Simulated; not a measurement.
## Where V_Li puts its levels in the gap of LiNbF6 (R-3)

Wanted: the transition levels of a vacancy in LiNbF6 (R-3), from a cell of 64 host atoms with 1 Li taken out.

Method: place-levels on PBEsol runs: charge-transition levels and formation energies with image-charge correction and potential alignment at the atomic sites.

In doubt: warnings of the run leave room for a lower electronic state (in some of the runs), so energies may not be the lowest and differences between runs may mislead.

## (1) The structure

The cell holds 63 atoms: 7 Li, 8 Nb and 48 F. Cell: a = 11.121 Å, b = 11.121 Å, c = 11.121 Å, α = 60.0°, β = 60.0°, γ = 60.0°. It derives from LiNbF6 (space group R-3). Nearest the centre at fractional (0.250, 0.250, 0.750): F10 at 2.03 Å, F11 at 2.03 Å, F14 at 2.03 Å, F12 at 2.03 Å, F13 at 2.03 Å, F15 at 2.03 Å, Nb57 at 3.93 Å, Nb17 at 3.93 Å.

As a file:

```xyz
63
Lattice="5.5583 3.2091 9.0824 -5.5583 3.2091 9.0824 0.0000 -6.4182 9.0824" Properties=species:S:1:pos:R:3 pbc="T T T"
Li    0.0000    0.0000    6.8118
Nb    0.0000    0.0000    0.0000
F    -1.4406   -0.8177    7.9843
F     0.0121    1.6565    7.9843
F     1.4285   -0.8388    7.9843
F     1.4406    0.8177    5.6393
F    -0.0121   -1.6565    5.6393
F    -1.4285    0.8388    5.6393
Nb    0.0000   -3.2091    4.5412
F    -1.4406   -4.0268   12.5255
F     0.0121   -1.5526   12.5255
F     1.4285   -4.0478   12.5255
F     1.4406   -2.3914   10.1805
F    -0.0121   -4.8656   10.1805
F    -1.4285   -2.3703   10.1805
Li   -2.7791    1.6045   11.3530
Nb   -2.7791    1.6045    4.5412
F    -4.2198    0.7868   12.5255
F    -2.7670    3.2610   12.5255
F    -1.3507    0.7658   12.5255
F    -1.3385    2.4223   10.1805
F    -2.7913   -0.0519   10.1805
F    -4.2076    2.4433   10.1805
Li   -2.7791   -1.6045   15.8942
Nb   -2.7791   -1.6045    9.0824
F    -4.2198   -2.4223   17.0667
F    -2.7670    0.0519   17.0667
F    -1.3507   -2.4433   17.0667
F    -1.3385   -0.7868   14.7217
F    -2.7913   -3.2610   14.7217
F    -4.2076   -0.7658   14.7217
Li    2.7791    1.6045   11.3530
Nb    2.7791    1.6045    4.5412
F     1.3385    0.7868   12.5255
F     2.7913    3.2610   12.5255
F     4.2076    0.7658   12.5255
F     4.2198    2.4223   10.1805
F     2.7670   -0.0519   10.1805
F     1.3507    2.4433   10.1805
Li    2.7791   -1.6045   15.8942
Nb    2.7791   -1.6045    9.0824
F     1.3385   -2.4223   17.0667
F     2.7913    0.0519   17.0667
F     4.2076   -2.4433   17.0667
F     4.2198   -0.7868   14.7217
F     2.7670   -3.2610   14.7217
F     1.3507   -0.7658   14.7217
Li    0.0000    3.2091   15.8942
Nb    0.0000    3.2091    9.0824
F    -1.4406    2.3914   17.0667
F     0.0121    4.8656   17.0667
F     1.4285    2.3703   17.0667
F     1.4406    4.0268   14.7217
F    -0.0121    1.5526   14.7217
F    -1.4285    4.0478   14.7217
Li    0.0000    0.0000   20.4355
Nb    0.0000    0.0000   13.6236
F    -1.4406   -0.8177   21.6080
F     0.0121    1.6565   21.6080
F     1.4285   -0.8388   21.6080
F     1.4406    0.8177   19.2629
F    -0.0121   -1.6565   19.2629
F    -1.4285    0.8388   19.2629
```

Known beforehand: the electronic dielectric constant, 2.11, and the static one, 6.37, from a response run on this crystal (DFPT, PBEsol) at that run's own cell.

The cell's shortest repeat is 11.1 Å.

## (2) The runs of each charge state

A transition level is the Fermi level at which two charge states cost the same, so each charge needs its own total energy, at its own relaxed structure.

Random displacements of about 0.05 Å break the site symmetry at the start, so that the relaxation can reach a distorted minimum if there is one. Forces are taken at one point at (¼, ¼, ¼). The cell holds 1 electron more than the neutral one, with a uniform background that keeps it neutral on the whole.

The sampling was tested on the host first: at the k-points planned (1x1x1 shifted 0.25 0.25 0.25) its energy lies 0.001 eV an atom from the dense-mesh value, under the bound of 0.02 eV set for this test; that bounds the host's error, not the defect's.

One state's input; the others differ in charge, spin, start and seed, and in occupations where the table says so.

qm1.relax/input.yaml

```yaml
crystal:
  lattice:
    - [2.77914158, 1.60453816, 4.54121163]
    - [-2.77914158, 1.60453816, 4.54121163]
    - [0.0, -3.20907626, 4.54121165]
  atoms:
    - { symbol: Li, position: [0.5, 0.5, 0.5] }
    - { symbol: Nb, position: [0.0, 0.0, 0.0] }
    - { symbol: F, position: [0.2419393, 0.76031231, 0.7559414] }
    - { symbol: F, position: [0.76031231, 0.7559414, 0.2419393] }
    - { symbol: F, position: [0.7559414, 0.2419393, 0.76031231] }
    - { symbol: F, position: [0.7580607, 0.23968769, 0.2440586] }
    - { symbol: F, position: [0.23968769, 0.2440586, 0.7580607] }
    - { symbol: F, position: [0.2440586, 0.7580607, 0.23968769] }
  supercell: [2, 2, 2]
  defects: [{ vacancy: 8 }]
total_charge: -1
basis:
  ecutwfc: 420
  xc_grid: 2
hamiltonian:
  xc: pbesol
kpoints:
  mp_grid: { grid: [1, 1, 1], shift: [0.25, 0.25, 0.25] }
scf:
  occupations: { method: fixed }
  max_iter: 100
output:
  forces: true
  charged_corrections: { epsilon: 2.11, static_epsilon: 6.37 }
relax:
  f_tol: 0.02
  max_steps: 80
  random_displacement: { amplitude: 0.05, seed: 838 }
checkpoint:
  write: "../qm1.relax.run"
  compress: false
  write_wavefunctions: true
  write_every: 100000
```

Command:

```console
> dft run input.yaml --threads 4 --pin off --max-ram 7536MiB --backend cpu --events-out ev --progress --plain --runs-dir out
```

The relaxed structure is kept and the sampling changed to a 2×2×2 shifted mesh.

The run of this state that the levels use, under PBEsol:

qm1.point/input.yaml

```yaml
crystal:
  checkpoint: "../qm1.relax.run"
  host: checkpoint
total_charge: -1
basis:
  ecutwfc: 420
  xc_grid: 2
hamiltonian:
  xc: pbesol
kpoints:
  mp_grid: { grid: [2, 2, 2], shift: [0.5, 0.5, 0.5] }
scf:
  occupations: { method: fermi_dirac, width: 0.01 }
  max_iter: 100
output:
  forces: true
  eigenvalues: true
  charged_corrections:
    epsilon: 2.11
    static_epsilon: 6.37
    defect_position: [0.25, 0.25, 0.75]
  eigenstates: { localisation: true }
  populations: true
  band_densities: [{ bands: [v1, v1] }, { bands: [c1, c1] }]
  write_density: true
  write_potential: true
  volumetric_format: npy
  elf: true
checkpoint:
  read: "../qm1.relax.run"
  write: "../qm1.point.run"
  compress: false
  write_wavefunctions: false
  write_every: 100000
```

Relaxations under PBEsol at one point at (¼, ¼, ¼); times on 4 threads of Arm Neoverse V1, shared host:

```csv
charge,moment (μB),occupations,outcome,steps,largest displacement against the far atoms (Å),time
−1,0,fixed,converged,16,0.40,3.1 min
0,1,fixed,converged,5,0.05,5.7 min
+1,0,fixed,not converged,-,-,73 s
+1,0,fermi-dirac,converged,5,0.04,2.1 min
+1,2,fixed,converged,6,0.05,10 min
```

Single points under PBEsol at a 2×2×2 shifted mesh; times on 4 threads of Arm Neoverse V1, shared host:

```csv
charge,moment (μB),occupations,outcome,time
−1,0,fermi-dirac,converged,77 s
0,1,fermi-dirac,converged,3.6 min
+1,0,fermi-dirac,converged,96 s
+1,2,fermi-dirac,converged,4.2 min
```

Distances (Å) from the ideal centre to the nearest atoms after relaxation with PBEsol:

```csv
charge,moment (μB),1.,2.,3.,4.,5.,6.
−1,0,F 2.14,F 2.15,F 2.15,F 2.15,F 2.15,F 2.16
0,1,F 2.06,F 2.06,F 2.07,F 2.07,F 2.07,F 2.07
+1,0,F 2.06,F 2.06,F 2.06,F 2.06,F 2.06,F 2.06
+1,2,F 2.05,F 2.06,F 2.06,F 2.06,F 2.06,F 2.07
```

## (3) Placing the levels, PBEsol

A charged cell interacts with its images and the background, and its potential has another zero than the host's. place-levels removes the first by a point-charge model, screened by the static dielectric constant since the ions have relaxed around the charge, and the second by comparing potentials at atoms far from the defect.

The host is a run of the defect-free crystal in the same cutoffs, grids and k-points, so that basis and sampling errors cancel in part in the differences. Its band edges come from a run of the primitive cell that searches the zone for them. Chemical potentials are energies per atom of Li (bcc), run with the same functional and cutoff.

levels.point.yaml

```yaml
host:
  run: host.point.run
  levels_from: { run: edges.point.run }
states: [qm1.point.run, q0_M1.point.run, qp1.point.run, qp1_M2.point.run]
geometry_from:
  qm1.point.run: qm1.relax.run
  q0_M1.point.run: q0_M1.relax.run
  qp1.point.run: qp1.relax_smeared.run
  qp1_M2.point.run: qp1_M2.relax.run
  host.point.run: host.relax.run
chemical_potentials:
  Li:
    energy: -202.99658
    dataset: "<sha256 of the dataset>"
epsilon: 2.11
static_epsilon: 6.37
vertical:
  - { from: qm1.point.run, to: qm1.point_neutral.run }
  - { from: qp1.point.run, to: qp1.point_neutral.run }
  - { from: qp1_M2.point.run, to: qp1_M2.point_neutral.run }
```

Command:

```console
> dft place-levels levels.point.yaml -- --threads 4 --pin off --max-ram 7536MiB
```

Numbers of over 12 decimals in the logs are rounded to 6 here.

Output:

```text
[... repeated set-up lines and file paths are left out, and long positions are rounded to six places ...]
(+1/0) 0.000 eV above the valence edge (-0.208 eV without the band-filling correction), 5.457 eV under the conduction edge
(0/-1) 0.389 eV above the valence edge, 5.067 eV under the conduction edge
formation energy of charge +1: +7.858 eV with the Fermi level at the valence edge
formation energy of charge 0: +7.858 eV with the Fermi level at the valence edge
formation energy of charge -1: +8.247 eV with the Fermi level at the valence edge
vertical -1 to 0: no energy, since no alignment is typed
  the change from vertical[0].from (qm1.point.run) to vertical[0].to (qm1.point_neutral.run): by its potential at epsilon 2.11 it stands at 0.750 0.749 0.250, with an rms radius of about 6.8 Å (4.0 4.0 3.9 Å across the planes of the cell's vectors); [...]
vertical +1 to 0: no energy, since no alignment is typed
  the change from vertical[1].from (qp1.point.run) to vertical[1].to (qp1.point_neutral.run): by its potential at epsilon 2.11 it is spread over the cell along a vector, with an rms radius of about 7.6 Å (4.4 4.4 4.4 Å across the planes of the cell's [...]
vertical +1 to 0: no energy, since no alignment is typed
  the change from vertical[2].from (qp1_M2.point.run) to vertical[2].to (qp1_M2.point_neutral.run): by its potential at epsilon 2.11 it stands at 0.750 0.750 0.250, with an rms radius of about 7.3 Å (4.2 4.2 4.2 Å across the planes of the cell's vectors); [...]
  edges by pbesol of host.levels_from (edges.point.run), its mesh sampled to repeats of 33.35 Å (the valence edge +0.022 eV and the conduction edge -0.012 eV from those of the host's own run), gap 5.457 eV; the host is sampled to repeats of 22.23 Å
  the defect's cells are sampled to repeats of 22.23 Å, like sampling
  charge +1: -75864.3494 eV with its correction of +0.036 eV, at epsilon 6.37, aligned at sites: -0.2935 eV, mean over 27 atomic sites at or beyond 5.56 Å from the defect at [0.2500, 0.2500, 0.7500], with +0.000000 for the charge's moments and without [...]
  states[3] (qp1_M2.point.run): levels filled in part (TS 0.012 eV): its energy is of no whole electron's
  charge 0: +0.000 eV for its dipole among its images, +0.000 omitted
  states[1] (q0_M1.point.run): levels filled in part (TS 0.010 eV): its energy is of no whole electron's
  charge -1: -75866.2851 eV with its correction of +0.437 eV, at epsilon 6.37, aligned at sites: -0.1072 eV, mean over 27 atomic sites at or beyond 5.56 Å from the defect at [0.2500, 0.2500, 0.7500], with +0.000000 for the charge's moments and without [...]
  charge +1: states[2] (qp1.point.run) stands 0.031 eV higher, with a moment of 0.00 μB against 2.00
  states[2] (qp1.point.run): levels filled in part (TS 0.032 eV): its energy is of no whole electron's
  of states[3] (qp1_M2.point.run): it parts from the run at its places by a charge that spreads by about 4.2 Å along one vector (1.6 Å or more is wide), by its potential at epsilon 2.11, taken for that of held ions (one typed too small widens it), where the [...]
  of states[1] (q0_M1.point.run): its alignment with the host at atomic sites is doubtful: the mean over the far sites moves by +0.0552 eV from their farther parts to their nearer, more than 0.05 eV. [...]
  of states[0] (qm1.point.run): it parts from the run at its places by a charge that spreads by about 4 Å along one vector (1.6 Å or more is wide), by its potential at epsilon 2.11, taken for that of held ions (one typed too small widens it), where the cell [...]
  of states[2] (qp1.point.run): it parts from the run at its places by a charge that spreads by about 4.4 Å along one vector (1.6 Å or more is wide), by its potential at epsilon 2.11, taken for that of held ions (one typed too small widens it), where the cell [...]
  of vertical[0].from (qm1.point.run): it parts from the run at its places by a charge that spreads by about 4 Å along one vector (1.6 Å or more is wide), by its potential at epsilon 2.11, taken for that of held ions (one typed too small widens it), where the [...]
  vertical[0].to (qm1.point_neutral.run): levels filled in part (TS 0.013 eV): its energy is of no whole electron's
  of vertical[0].to (qm1.point_neutral.run): seeded_moment_not_kept
  vertical[1].from (qp1.point.run): levels filled in part (TS 0.032 eV): its energy is of no whole electron's
  of vertical[1].from (qp1.point.run): it parts from the run at its places by a charge that spreads by about 4.4 Å along one vector (1.6 Å or more is wide), by its potential at epsilon 2.11, taken for that of held ions (one typed too small widens it), where [...]
  vertical[1].to (qp1.point_neutral.run): levels filled in part (TS 0.010 eV): its energy is of no whole electron's
  vertical[2].from (qp1_M2.point.run): levels filled in part (TS 0.012 eV): its energy is of no whole electron's
  of vertical[2].from (qp1_M2.point.run): of the run under geometry_from: earlier_solves_read_negative; [...]
  vertical[2].to (qp1_M2.point_neutral.run): levels filled in part (TS 0.010 eV): its energy is of no whole electron's
```

The job ended after 0.49 s (4 threads of Arm Neoverse V1, shared host).

Under PBEsol the gap is 5.46 eV, (+1/0) 0.00 (with band filling), (0/−1) 0.39 eV.

Levels between the charges placed, in eV above the valence top:

```csv
,gap (eV),(+1/0),(0/−1)
PBEsol,5.46,0.00,0.39
```

Corrections by state:

```csv
charge,moment (μB),image terms and alignment (eV),band filling (eV),ε used,"over the lowest of its charge, as the program ranks them, band filling apart (eV)"
+1,2.0,0.036,-0.208,6.37,0.000
0,1.0,0.000,-,-,0.000
−1,0.0,0.437,-,6.37,0.000
+1,0.0,0.036,-,6.37,0.031
```

The charged structures listed were also run neutral, and place-levels reads from each pair, by the potential or the spins, how wide the charge is by which they differ; that can be the carrier of either run.

```csv
charge,rms radius (Å),spread where it is widest against the cell (Å),wide from (Å),reading
+1,7.3,4.22,1.57,wide
−1,6.8,3.96,1.57,wide
```

The neutral runs of these pairs need not share the spin of the lowest neutral state, and very wide values only mean spread over the cell.

From the program's caveats on the states, each cut to its opening words:

- charge +1 (2 μB): it parts from the run at its places by a charge that spreads by about 4.2 Å along one vector (1.6 Å or more is wide), by its potential at epsilon 2.11, taken [...]
- charge +1 (2 μB): a band-filling correction moves a carrier to the host's band edge, which changes its energy by -0.208 eV
- charge 0 (1 μB): its alignment with the host at atomic sites is doubtful: the mean over the far sites moves by +0.0552 eV from their farther parts to their nearer, more than [...]
- charge −1: it parts from the run at its places by a charge that spreads by about 4 Å along one vector (1.6 Å or more is wide), by its potential at epsilon 2.11, taken for [...]
- charge −1: its alignment with the host at atomic sites is doubtful: the mean over the far sites moves by +0.6001 eV from their farther parts to their nearer, more than [...]
- charge +1: it parts from the run at its places by a charge that spreads by about 4.4 Å along one vector (1.6 Å or more is wide), by its potential at epsilon 2.11, taken [...]

Chemical potentials of the elements' reference phases, run alike. Formation energy by charge state (elemental references; gap 5.46 eV):

```csv
charge,at valence top (eV),at conduction bottom (eV),correction included (eV)
+1,7.86,13.31,-0.17
0,7.86,7.86,0.00
−1,8.25,2.79,0.44
```

```json
{"Fermi level (eV)": "0.00", "lowest formation energy (eV)": "7.86"}
{"Fermi level (eV)": "0.50", "lowest formation energy (eV)": "7.75"}
{"Fermi level (eV)": "0.99", "lowest formation energy (eV)": "7.26"}
{"Fermi level (eV)": "1.49", "lowest formation energy (eV)": "6.76"}
{"Fermi level (eV)": "1.98", "lowest formation energy (eV)": "6.26"}
{"Fermi level (eV)": "2.48", "lowest formation energy (eV)": "5.77"}
{"Fermi level (eV)": "2.98", "lowest formation energy (eV)": "5.27"}
{"Fermi level (eV)": "3.47", "lowest formation energy (eV)": "4.77"}
{"Fermi level (eV)": "3.97", "lowest formation energy (eV)": "4.28"}
{"Fermi level (eV)": "4.47", "lowest formation energy (eV)": "3.78"}
{"Fermi level (eV)": "4.96", "lowest formation energy (eV)": "3.29"}
{"Fermi level (eV)": "5.46", "lowest formation energy (eV)": "2.79"}
```

## (4) Levels against the band edges, r2SCAN

r2SCAN on the same structure is run to see how far the result rests on the functional, though not on the errors that semilocal functionals share; the sampling changes too, to one point at (¼, ¼, ¼), so differences hold both changes.

qm1.r2scan/input.yaml

```yaml
crystal:
  checkpoint: "../qm1.relax.run"
  host: checkpoint
total_charge: -1
basis:
  ecutwfc: 500
  xc_grid: 2
hamiltonian:
  xc: r2scan
kpoints:
  mp_grid: { grid: [1, 1, 1], shift: [0.25, 0.25, 0.25] }
scf:
  occupations: { method: fermi_dirac, width: 0.01 }
  max_iter: 100
output:
  forces: true
  eigenvalues: true
  charged_corrections:
    epsilon: 2.11
    static_epsilon: 6.37
    defect_position: [0.25, 0.25, 0.75]
checkpoint:
  write: "../qm1.r2scan.run"
  compress: false
  write_wavefunctions: false
  write_every: 100000
```

Run time: 35 s. Hardware: 4 threads; peak memory 2.5 GiB.

levels.r2scan.yaml

```yaml
host:
  run: host.r2scan.run
states: [qm1.r2scan.run, q0_M1.r2scan.run, qp1.r2scan.run, qp1_M2.r2scan.run]
geometry_from:
  qm1.r2scan.run: qm1.relax.run
  q0_M1.r2scan.run: q0_M1.relax.run
  qp1.r2scan.run: qp1.relax_smeared.run
  qp1_M2.r2scan.run: qp1_M2.relax.run
  host.r2scan.run: host.relax.run
chemical_potentials:
  Li:
    energy: -205.1324
    dataset: "<sha256 of the dataset>"
```

Command:

```console
> dft place-levels levels.r2scan.yaml -- --threads 4 --pin off --max-ram 7536MiB
```

Output:

```text
[...]
(0/-1) 0.383 eV above the valence edge, 5.609 eV under the conduction edge
formation energy of charge +1: +8.578 eV with the Fermi level at the valence edge
formation energy of charge 0: +8.578 eV with the Fermi level at the valence edge
formation energy of charge -1: +8.961 eV with the Fermi level at the valence edge
  edges by r2scan, gap 5.991 eV; the host is sampled to repeats of 11.12 Å
[... the lines on each state left out ...]
```

The job ended after 0.26 s (4 threads).

Under r2SCAN the gap is 5.99 eV, (+1/0) 0.00 (with band filling), (0/−1) 0.38 eV; the stage before (PBEsol, at other k-points) gave a gap of 5.46 eV and levels within 0.01 eV of these.

## (5) Side by side

Levels between neighbouring charges, in eV above each run's own valence top:

```csv
,gap (eV),(+1/0),(0/−1),CPU time a state at this stage (restarts are quicker than cold starts)
"PBEsol, 2×2×2 shifted mesh",5.46,0.00,0.39,10 min
"r2SCAN on PBEsol structures, (¼, ¼, ¼)",5.99,0.00,0.38,6.9 min
```

## (6) Summary of results

* gap of the host: 5.46 eV (PBEsol)
* level (plus 1/0): 0.00 eV above the valence top (-0.21 eV above the valence top without the band-filling term)
* level (0/minus 1): 0.39 eV above the valence top
* lowest of the charges placed, just above the valence top (0.02 eV): 0
* lowest of the charges placed, just below the conduction bottom (0.02 eV): −1
* lowest formation energy at mid-gap of the charges run, elemental references: 5.52 eV

In words: Of the charges placed (−1, 0 and +1), the lowest changes at 0.39 eV (0/−1) above the valence top, in a gap of 5.46 eV. (0/−1) lies nearer to a band edge than the share of the finite-size correction in it (0.44 eV), and that correction holds for a localised charge alone. Charges below −1 were not placed, so these runs say nothing of levels that involve them. States placed: +1 at 2 μB and 0 μB; 0 at 1 μB; −1 at 0 μB. Other spin states or structures, where not listed, weren't placed. The program finds carriers beyond a band edge of the host and adds a band-filling term at charge +1 (-0.21 eV); steps to such a charge show no bound level, and a defect level inside a band would be read the same way. The program doubts the alignment of potentials for at least one state, a sign that the cell is small. What this leaves open: PBEsol makes the gap too small and tends to spread out bound carriers; where a gas molecule sets a chemical potential or the host's formation energy, its binding is uncorrected.

[Logs are printed without paths, hosts, clocks, repeated set-up lines and the standing remarks that a program may print on its own settings, such as how far it seeks lower states.]

[Hosts, paths, dates, database ids (printed as entryN), source tags and the programs' standing remarks are cut or masked in the printed files.]

[Where a table of states has a column of steps, it counts the stored structures, which are thinned; the runs took as many ionic steps or more.]

[A defect's name tells the site on which it was built; relaxed atoms can leave that site.]

[For some hosts the program warned that the k-mesh of the response run may be too coarse for force constants and the static dielectric constant; such warnings are not shown here.]
